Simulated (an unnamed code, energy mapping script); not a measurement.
**NaNiO2: exchange couplings from total energies**

Wanted: the magnetic order of NaNiO2, its couplings and an estimate of its ordering temperature, by PBE+U (7.2 eV).

Program: the unnamed code. Level of theory: PBE with U = 7.2 eV on Ni d, ortho-atomic projectors; plane waves, U on orthogonalised atomic orbitals unless named otherwise, collinear spin, no spin–orbit coupling. Results are calculated unless marked as measured.

This is a report of a sequence of runs, with most program output left out.

## (1) Starting point

It takes space group C2/m (No. 12, monoclinic). The conventional cell has a = 5.330 Å, b = 2.860 Å, c = 5.590 Å, α = 90.00°, β = 110.50°, γ = 90.00°. Nearest to Na lie 6 O at 2.29 to 2.34 Å. Nearest to Ni lie 6 O at 1.95 to 2.17 Å. O has 3 Ni at 1.95 to 2.17 Å and 3 Na at 2.29 to 2.34 Å nearest. Farther neighbours and most contacts between anions are not listed.

Coordinates:

```cif
data_structure
_symmetry_space_group_name_H-M 'P 1'
_symmetry_Int_Tables_number 1
_cell_length_a 3.0244
_cell_length_b 3.0244
_cell_length_c 5.5900
_cell_angle_alpha 107.974
_cell_angle_beta 107.974
_cell_angle_gamma 56.435
_cell_volume 39.91
loop_
_atom_site_label
_atom_site_type_symbol
_atom_site_fract_x
_atom_site_fract_y
_atom_site_fract_z
_atom_site_occupancy
Na1 Na 0.50000 0.50000 0.50000 1
Ni2 Ni 0.00000 0.00000 0.00000 1
O3 O 0.27800 0.27800 0.79500 1
O4 O 0.72200 0.72200 0.20500 1
```

The U corrects the self-interaction that lets semilocal functionals spread d and f electrons too far. Its value here is typed, not computed.

## (2) Seed run in the crystal's own cell

A corrected shell can settle in several orbital fillings. One parallel run, with an occupation width a fifth wider than the orders use, therefore is to supply the occupation matrices. All orders start from them.

File input.yaml:

```yaml
crystal:
  lattice:
    - [2.665, -1.43, 0.0]
    - [2.665, 1.43, 0.0]
    - [-1.957659261, 0.0, 5.235997538]
  atoms:
    - { symbol: Na, position: [0.5, 0.5, 0.5] }
    - { symbol: Ni, position: [0.0, 0.0, 0.0], spin: 2.0 }
    - { symbol: O, position: [0.278, 0.278, 0.795] }
    - { symbol: O, position: [0.722, 0.722, 0.205] }
magnetization:
  spin_polarized: true
kpoints:
  mp_grid: { grid: [9, 9, 4] }
hamiltonian:
  xc: pbe
  hubbard:
    sites: [{ species: Ni, l: d, u_eff: 7.2 }]
    projectors: ortho-atomic
scf:
  occupations: { method: fermi_dirac, width: 0.06 }
output:
  eigenvalues: true
```

Run with:

```bash
dft run input.yaml --threads 4 --pin off --max-ram 8192MiB --backend cpu --events-out ev --progress --plain --runs-dir out
```

Elapsed: 7.5 s, on 4 threads of Arm Neoverse V2, shared host; peak memory 0.8 GiB; 27 s of CPU time.

Numbers from this step:

```
final state                       : ferromagnetic
electrons in the corrected shells : 8.245 e
largest moment                    : 1.329 μB
```

## (3) Order 1: parallel, cell A of 8 atoms

Each cell gets its own parallel run on the same mesh, so that most of the mesh error cancels in the differences.

File input.yaml:

```yaml
crystal:
  lattice:
    - [2.665, -1.43, 0.0]
    - [-2.665, -4.29, 0.0]
    - [-0.707340739, 1.43, -5.235997538]
  atoms:
    - { symbol: Na, position: [0.25, 0.75, 0.5] }
    - { symbol: Na, position: [0.75, 0.25, 0.5] }
    - { symbol: Ni, position: [0.0, 0.0, 0.0], spin: 2.0 }
    - { symbol: Ni, position: [0.5, 0.5, 0.0], spin: 2.0 }
    - { symbol: O, position: [0.622, 0.861, 0.205] }
    - { symbol: O, position: [0.122, 0.361, 0.205] }
    - { symbol: O, position: [0.878, 0.639, 0.795] }
    - { symbol: O, position: [0.378, 0.139, 0.795] }
magnetization:
  spin_polarized: true
kpoints:
  mp_grid: { grid: [8, 5, 4] }
hamiltonian:
  xc: pbe
  hubbard:
    sites:
      - { species: Ni, l: d, u_eff: 7.2 }
      - { site: 2, l: d, u_eff: 7.2, starting_ns: [{ spin: up, occupation_matrix: ni2_major }, { spin: down, occupation_matrix: ni2_minor }] }
      - { site: 3, l: d, u_eff: 7.2, starting_ns: [{ spin: up, occupation_matrix: ni2_major }, { spin: down, occupation_matrix: ni2_minor }] }
    projectors: ortho-atomic
    occupation_matrices:
      ni2_major:
        matrix:
          - [0.998, -0.001, 0.0, 0.0, 0.0]
          - [-0.001, 0.992, 0.0, -0.005, 0.0]
          - [0.0, 0.0, 0.873, 0.0, 0.081]
          - [0.0, -0.005, 0.0, 0.993, 0.0]
          - [0.0, 0.0, 0.081, 0.0, 0.945]
      ni2_minor:
        matrix:
          - [0.996, 0.034, 0.0, 0.027, 0.0]
          - [0.034, 0.492, 0.0, -0.403, 0.0]
          - [0.0, 0.0, 0.522, 0.0, 0.339]
          - [0.027, -0.403, 0.0, 0.677, 0.0]
          - [0.0, 0.0, 0.339, 0.0, 0.757]
scf:
  occupations: { method: fermi_dirac, width: 0.05 }
output:
  eigenvalues: true
```

It took 11 s on 4 threads; peak memory 0.79 GiB.

Spin moment in the sphere by atom:

```tsv
atom	spin moment in the sphere (μB)
Na1	0.00
Na2	0.00
Ni3	1.33
Ni4	1.33
O5	-0.18
O6	-0.18
O7	-0.18
O8	-0.18
```

The run ends ferromagnetic.

## (4) Compensated +− start in cell A (8 atoms)

This order reverses 2 of the 2 neighbours at 2.86 Å, 2 of the 4 neighbours at 3.02 Å and 2 of the 4 neighbours at 5.47 Å, counted for an average magnetic atom.

input.yaml: that of step 3 with these lines changed.

```diff
@@ -9,3 +9,3 @@
     - { symbol: Ni, position: [0.0, 0.0, 0.0], spin: 2.0 }
-    - { symbol: Ni, position: [0.5, 0.5, 0.0], spin: 2.0 }
+    - { symbol: Ni, position: [0.5, 0.5, 0.0], spin: -2.0 }
     - { symbol: O, position: [0.622, 0.861, 0.205] }
@@ -24,3 +24,3 @@
       - { site: 2, l: d, u_eff: 7.2, starting_ns: [{ spin: up, occupation_matrix: ni2_major }, { spin: down, occupation_matrix: ni2_minor }] }
-      - { site: 3, l: d, u_eff: 7.2, starting_ns: [{ spin: up, occupation_matrix: ni2_major }, { spin: down, occupation_matrix: ni2_minor }] }
+      - { site: 3, l: d, u_eff: 7.2, starting_ns: [{ spin: up, occupation_matrix: ni2_minor }, { spin: down, occupation_matrix: ni2_major }] }
     projectors: ortho-atomic
```

Run time: 7.1 s. Hardware: 4 threads; peak memory 0.76 GiB; 27 s of CPU time.

Spin moment in the sphere by atom:

```tsv
atom	spin moment in the sphere (μB)
Na1	0.00
Na2	0.00
Ni3	1.29
Ni4	-1.29
O5	0.04
O6	-0.04
O7	-0.04
O8	0.04
```

The run ends antiferromagnetic, 24.64 meV a magnetic atom above the parallel order of its cell (energies taken at zero occupation width, not the printed F).

## (5) Parallel start in cell B (8 atoms)

The parallel order again, as the reference for this cell.

This run holds the same structure in another cell (a 3.024 → 2.860 Å, b 5.050 → 5.330 Å, c 5.474 → 5.590 Å, α 98.8 → 110.5°, β 103.7 → 90.0°, γ 93.6 → 90.0°).

File input.yaml:

```yaml
crystal:
  lattice:
    - [0.0, -2.86, 0.0]
    - [5.33, 0.0, 0.0]
    - [-1.957659261, 0.0, 5.235997538]
  atoms:
    - { symbol: Na, position: [0.0, 0.5, 0.5] }
    - { symbol: Na, position: [0.5, 0.0, 0.5] }
    - { symbol: Ni, position: [0.0, 0.0, 0.0], spin: 2.0 }
    - { symbol: Ni, position: [0.5, 0.5, 0.0], spin: 2.0 }
    - { symbol: O, position: [0.0, 0.278, 0.795] }
    - { symbol: O, position: [0.5, 0.778, 0.795] }
    - { symbol: O, position: [0.0, 0.722, 0.205] }
    - { symbol: O, position: [0.5, 0.222, 0.205] }
magnetization:
  spin_polarized: true
kpoints:
  mp_grid: { grid: [8, 5, 4] }
hamiltonian:
  xc: pbe
  hubbard:
    sites:
      - { species: Ni, l: d, u_eff: 7.2 }
      - { site: 2, l: d, u_eff: 7.2, starting_ns: [{ spin: up, occupation_matrix: ni2_major }, { spin: down, occupation_matrix: ni2_minor }] }
      - { site: 3, l: d, u_eff: 7.2, starting_ns: [{ spin: up, occupation_matrix: ni2_major }, { spin: down, occupation_matrix: ni2_minor }] }
    projectors: ortho-atomic
    occupation_matrices:
      ni2_major:
        matrix:
          - [0.998, -0.001, 0.0, 0.0, 0.0]
          - [-0.001, 0.992, 0.0, -0.005, 0.0]
          - [0.0, 0.0, 0.873, 0.0, 0.081]
          - [0.0, -0.005, 0.0, 0.993, 0.0]
          - [0.0, 0.0, 0.081, 0.0, 0.945]
      ni2_minor:
        matrix:
          - [0.996, 0.034, 0.0, 0.027, 0.0]
          - [0.034, 0.492, 0.0, -0.403, 0.0]
          - [0.0, 0.0, 0.522, 0.0, 0.339]
          - [0.027, -0.403, 0.0, 0.677, 0.0]
          - [0.0, 0.0, 0.339, 0.0, 0.757]
scf:
  occupations: { method: fermi_dirac, width: 0.05 }
output:
  eigenvalues: true
```

The job ended after 7.8 s (4 threads; peak memory 0.65 GiB; 29 s of CPU time).

The run ends ferromagnetic. For each magnetic atom its energy differs from the parallel run of the first cell by -1.69 meV, an error that one common reference would have brought in.

## (6) Compensated +− start in cell B (8 atoms)

This order reverses 0 of the 2 neighbours at 2.86 Å, 4 of the 4 neighbours at 3.02 Å and 4 of the 4 neighbours at 5.47 Å, counted for an average magnetic atom.

input.yaml: that of step 5 with these lines changed.

```diff
@@ -9,3 +9,3 @@
     - { symbol: Ni, position: [0.0, 0.0, 0.0], spin: 2.0 }
-    - { symbol: Ni, position: [0.5, 0.5, 0.0], spin: 2.0 }
+    - { symbol: Ni, position: [0.5, 0.5, 0.0], spin: -2.0 }
     - { symbol: O, position: [0.0, 0.278, 0.795] }
@@ -24,3 +24,3 @@
       - { site: 2, l: d, u_eff: 7.2, starting_ns: [{ spin: up, occupation_matrix: ni2_major }, { spin: down, occupation_matrix: ni2_minor }] }
-      - { site: 3, l: d, u_eff: 7.2, starting_ns: [{ spin: up, occupation_matrix: ni2_major }, { spin: down, occupation_matrix: ni2_minor }] }
+      - { site: 3, l: d, u_eff: 7.2, starting_ns: [{ spin: up, occupation_matrix: ni2_minor }, { spin: down, occupation_matrix: ni2_major }] }
     projectors: ortho-atomic
```

Elapsed: 4.3 s, on 4 threads; peak memory 0.63 GiB; 16 s of CPU time.

The run ends antiferromagnetic, 5.95 meV a magnetic atom above the parallel order of its cell (energies taken at zero occupation width, not the printed F).

## (7) Order 5: parallel, cell C of 8 atoms

A new cell needs its own zero of energy.

This run holds the same structure in another cell (b 5.330 → 3.024 Å, c 5.590 → 10.567 Å, α 110.5 → 96.8°, γ 90.0 → 118.2°).

File input.yaml:

```yaml
crystal:
  lattice:
    - [0.0, 2.86, 0.0]
    - [2.665, -1.43, 0.0]
    - [-1.414681478, 0.0, -10.471995076]
  atoms:
    - { symbol: Na, position: [0.75, 0.5, 0.25] }
    - { symbol: Na, position: [0.25, 0.5, 0.75] }
    - { symbol: Ni, position: [0.5, 0.0, 0.5], spin: 2.0 }
    - { symbol: Ni, position: [0.0, 0.0, 0.0], spin: 2.0 }
    - { symbol: O, position: [0.3805, 0.761, 0.1025] }
    - { symbol: O, position: [0.8805, 0.761, 0.6025] }
    - { symbol: O, position: [0.1195, 0.239, 0.3975] }
    - { symbol: O, position: [0.6195, 0.239, 0.8975] }
magnetization:
  spin_polarized: true
kpoints:
  mp_grid: { grid: [9, 9, 2] }
hamiltonian:
  xc: pbe
  hubbard:
    sites:
      - { species: Ni, l: d, u_eff: 7.2 }
      - { site: 2, l: d, u_eff: 7.2, starting_ns: [{ spin: up, occupation_matrix: ni2_major }, { spin: down, occupation_matrix: ni2_minor }] }
      - { site: 3, l: d, u_eff: 7.2, starting_ns: [{ spin: up, occupation_matrix: ni2_major }, { spin: down, occupation_matrix: ni2_minor }] }
    projectors: ortho-atomic
    occupation_matrices:
      ni2_major:
        matrix:
          - [0.998, -0.001, 0.0, 0.0, 0.0]
          - [-0.001, 0.992, 0.0, -0.005, 0.0]
          - [0.0, 0.0, 0.873, 0.0, 0.081]
          - [0.0, -0.005, 0.0, 0.993, 0.0]
          - [0.0, 0.0, 0.081, 0.0, 0.945]
      ni2_minor:
        matrix:
          - [0.996, 0.034, 0.0, 0.027, 0.0]
          - [0.034, 0.492, 0.0, -0.403, 0.0]
          - [0.0, 0.0, 0.522, 0.0, 0.339]
          - [0.027, -0.403, 0.0, 0.677, 0.0]
          - [0.0, 0.0, 0.339, 0.0, 0.757]
scf:
  occupations: { method: fermi_dirac, width: 0.05 }
output:
  eigenvalues: true
```

Run time: 7.2 s. Hardware: 4 threads; peak memory 0.63 GiB.

The run ends ferromagnetic. For each magnetic atom its energy differs from the parallel run of the first cell by 0.87 meV, an error that one common reference would have brought in.

## (8) Order 6: compensated +−, cell C of 8 atoms

This order reverses 0 of the 2 neighbours at 2.86 Å, 0 of the 4 neighbours at 3.02 Å and 4 of the 4 neighbours at 5.47 Å, counted for an average magnetic atom.

input.yaml: that of step 7 with these lines changed.

```diff
@@ -9,3 +9,3 @@
     - { symbol: Ni, position: [0.5, 0.0, 0.5], spin: 2.0 }
-    - { symbol: Ni, position: [0.0, 0.0, 0.0], spin: 2.0 }
+    - { symbol: Ni, position: [0.0, 0.0, 0.0], spin: -2.0 }
     - { symbol: O, position: [0.3805, 0.761, 0.1025] }
@@ -24,3 +24,3 @@
       - { site: 2, l: d, u_eff: 7.2, starting_ns: [{ spin: up, occupation_matrix: ni2_major }, { spin: down, occupation_matrix: ni2_minor }] }
-      - { site: 3, l: d, u_eff: 7.2, starting_ns: [{ spin: up, occupation_matrix: ni2_major }, { spin: down, occupation_matrix: ni2_minor }] }
+      - { site: 3, l: d, u_eff: 7.2, starting_ns: [{ spin: up, occupation_matrix: ni2_minor }, { spin: down, occupation_matrix: ni2_major }] }
     projectors: ortho-atomic
```

Run time: 3.8 s. Hardware: 4 threads; peak memory 0.61 GiB; 14 s of CPU time.

The run ends antiferromagnetic, 4.68 meV a magnetic atom above the parallel order of its cell (energies taken at zero occupation width, not the printed F).

## (9) Parallel start in cell D (8 atoms)

This run holds the same structure in another cell (a 2.860 → 3.024 Å, b 3.024 → 5.050 Å, c 10.567 → 5.474 Å, α 96.8 → 106.9°, β 90.0 → 90.6°, γ 118.2 → 93.6°).

File input.yaml:

```yaml
crystal:
  lattice:
    - [-2.665, 1.43, 0.0]
    - [2.665, 4.29, 0.0]
    - [-0.707340739, -1.43, -5.235997538]
  atoms:
    - { symbol: Na, position: [0.0, 0.5, 0.5] }
    - { symbol: Na, position: [0.5, 0.0, 0.5] }
    - { symbol: Ni, position: [0.5, 0.5, 0.0], spin: 2.0 }
    - { symbol: Ni, position: [0.0, 0.0, 0.0], spin: 2.0 }
    - { symbol: O, position: [0.4805, 0.2415, 0.205] }
    - { symbol: O, position: [0.9805, 0.7415, 0.205] }
    - { symbol: O, position: [0.5195, 0.7585, 0.795] }
    - { symbol: O, position: [0.0195, 0.2585, 0.795] }
magnetization:
  spin_polarized: true
kpoints:
  mp_grid: { grid: [7, 5, 4] }
hamiltonian:
  xc: pbe
  hubbard:
    sites:
      - { species: Ni, l: d, u_eff: 7.2 }
      - { site: 2, l: d, u_eff: 7.2, starting_ns: [{ spin: up, occupation_matrix: ni2_major }, { spin: down, occupation_matrix: ni2_minor }] }
      - { site: 3, l: d, u_eff: 7.2, starting_ns: [{ spin: up, occupation_matrix: ni2_major }, { spin: down, occupation_matrix: ni2_minor }] }
    projectors: ortho-atomic
    occupation_matrices:
      ni2_major:
        matrix:
          - [0.998, -0.001, 0.0, 0.0, 0.0]
          - [-0.001, 0.992, 0.0, -0.005, 0.0]
          - [0.0, 0.0, 0.873, 0.0, 0.081]
          - [0.0, -0.005, 0.0, 0.993, 0.0]
          - [0.0, 0.0, 0.081, 0.0, 0.945]
      ni2_minor:
        matrix:
          - [0.996, 0.034, 0.0, 0.027, 0.0]
          - [0.034, 0.492, 0.0, -0.403, 0.0]
          - [0.0, 0.0, 0.522, 0.0, 0.339]
          - [0.027, -0.403, 0.0, 0.677, 0.0]
          - [0.0, 0.0, 0.339, 0.0, 0.757]
scf:
  occupations: { method: fermi_dirac, width: 0.05 }
output:
  eigenvalues: true
```

Wall time 11 s (4 threads); peak memory 0.73 GiB.

The run ends ferromagnetic. For each magnetic atom its energy differs from the parallel run of the first cell by -0.72 meV, an error that one common reference would have brought in.

## (10) Compensated +− start in cell D (8 atoms)

input.yaml: that of step 9 with these lines changed.

```diff
@@ -9,3 +9,3 @@
     - { symbol: Ni, position: [0.5, 0.5, 0.0], spin: 2.0 }
-    - { symbol: Ni, position: [0.0, 0.0, 0.0], spin: 2.0 }
+    - { symbol: Ni, position: [0.0, 0.0, 0.0], spin: -2.0 }
     - { symbol: O, position: [0.4805, 0.2415, 0.205] }
@@ -24,3 +24,3 @@
       - { site: 2, l: d, u_eff: 7.2, starting_ns: [{ spin: up, occupation_matrix: ni2_major }, { spin: down, occupation_matrix: ni2_minor }] }
-      - { site: 3, l: d, u_eff: 7.2, starting_ns: [{ spin: up, occupation_matrix: ni2_major }, { spin: down, occupation_matrix: ni2_minor }] }
+      - { site: 3, l: d, u_eff: 7.2, starting_ns: [{ spin: up, occupation_matrix: ni2_minor }, { spin: down, occupation_matrix: ni2_major }] }
     projectors: ortho-atomic
```

It took 6.6 s on 4 threads; peak memory 0.7 GiB.

The run ends antiferromagnetic, 21.40 meV a magnetic atom above the parallel order of its cell (energies taken at zero occupation width, not the printed F).

## (11) From energies to couplings

Each energy difference is a sum of couplings weighted by the pairs that the order reverses. A few near shells are fitted to the differences by least squares. Energies are those extrapolated to zero occupation width, not the free energies F.

The orders side by side; each is measured from the parallel order in the same cell and on the same mesh:

```tsv
order	atoms	energy (meV a magnetic atom)	moments (μB)	moments kept as typed	opposed neighbours at 2.86, 3.02, 5.47 Å
parallel in cell A	8	0.00	1.33	yes	0, 0, 0
compensated +− in cell A	8	24.64	1.29	yes	2, 2, 2
parallel in cell B	8	0.00	1.33	yes	0, 0, 0
compensated +− in cell B	8	5.95	1.32	yes	0, 4, 4
parallel in cell C	8	0.00	1.33	yes	0, 0, 0
compensated +− in cell C	8	4.68	1.32	yes	0, 0, 4
parallel in cell D	8	0.00	1.33	yes	0, 0, 0
compensated +− in cell D	8	21.40	1.30	yes	2, 2, 2
```

Couplings from the energies, with E = −Σ J e·e over ordered pairs:

```tsv
pair	distance (Å)	neighbours	J (meV)
Ni–Ni	2.86	2	5.01
Ni–Ni	3.02	4	0.158
Ni–Ni	5.47	4	0.585
```

These orders cannot tell some unfitted shells from fitted ones: the value at 2.86 Å holds J(2.86) + J(5.33) and the value at 3.02 Å holds J(3.02) + J(5.05); other unfitted shells add to the values wholly or in part. No temperature is drawn.

Adding the shell at 5.59 Å gives 5.4, -0.25, 0.99 and -0.81 meV, an exact solve that tests nothing.

Limits of this fit: some orders are gapless and others have a gap; the parallel runs differ by 2.6 meV between cells, so mesh or basis is not converged.

## (12) Against another level

The first set of orders, under PBE+U (1.2 eV), took 4 min of CPU time summed over its finished orders (seed run apart), these 3.7 min.

```tsv
quantity	this set	first set
J at 2.86 Å, meV	5.01	0.543
J at 3.02 Å, meV	0.158	1.17
J at 5.47 Å, meV	0.585	-0.0396
```

The coupling that led in the first set goes from 1.17 to 0.158 meV.

## (13) What came out

```yaml
lowest_order_tried: parallel
largest_fitted_value_a_combination_of_shells_ni_ni_at_2p86_a: 5.01 meV
```

Of the orders tried, NaNiO2 prefers parallel moments under PBE+U (7.2 eV). The coupling at 2.86 Å is 9.2 times that of the first set, at 0.93 times the CPU time. The largest fitted value is 5.0 meV, at 2.86 Å. It is a combination of shells that these orders cannot split, so neither its size nor its sign can be laid on that pair alone. The orders also reverse pairs at 5.05, 5.33 and 5.59 Å, which are not fitted, so the fitted values hold their part too. No fitted order reverses the pairs at 5.72 and 6.05 Å, so their coupling is unknown and is set to zero in the model. With 4 differences for 3 couplings the fit misses by 1.6 meV at most, which is not small: farther shells, terms beyond the Heisenberg form or the mesh can cause that. In the fitted orders moments change by up to 2.6 % against the parallel run of the same cell, so their size stays put. With a near shell that the orders cannot separate, no temperature is given. The fit is in doubt: some orders are gapless and others have a gap and the parallel runs differ by 2.6 meV between cells, so mesh or basis is not converged. The couplings are then rough, the small ones most of all.

[Logs and program files are shortened in this print: banners, set-up blocks, solver, clock and traceback lines can be left out without a mark of their own.]

[Logs are printed without paths, hosts, clocks, repeated set-up lines and the standing remarks that a program may print on its own settings, such as how far it seeks lower states.]

[Hosts, paths, dates, database ids (printed as entryN), source tags and the programs' standing remarks are cut or masked in the printed files.]

[Where a cell is said to come from a database of computed structures, the database is the Materials Project.]
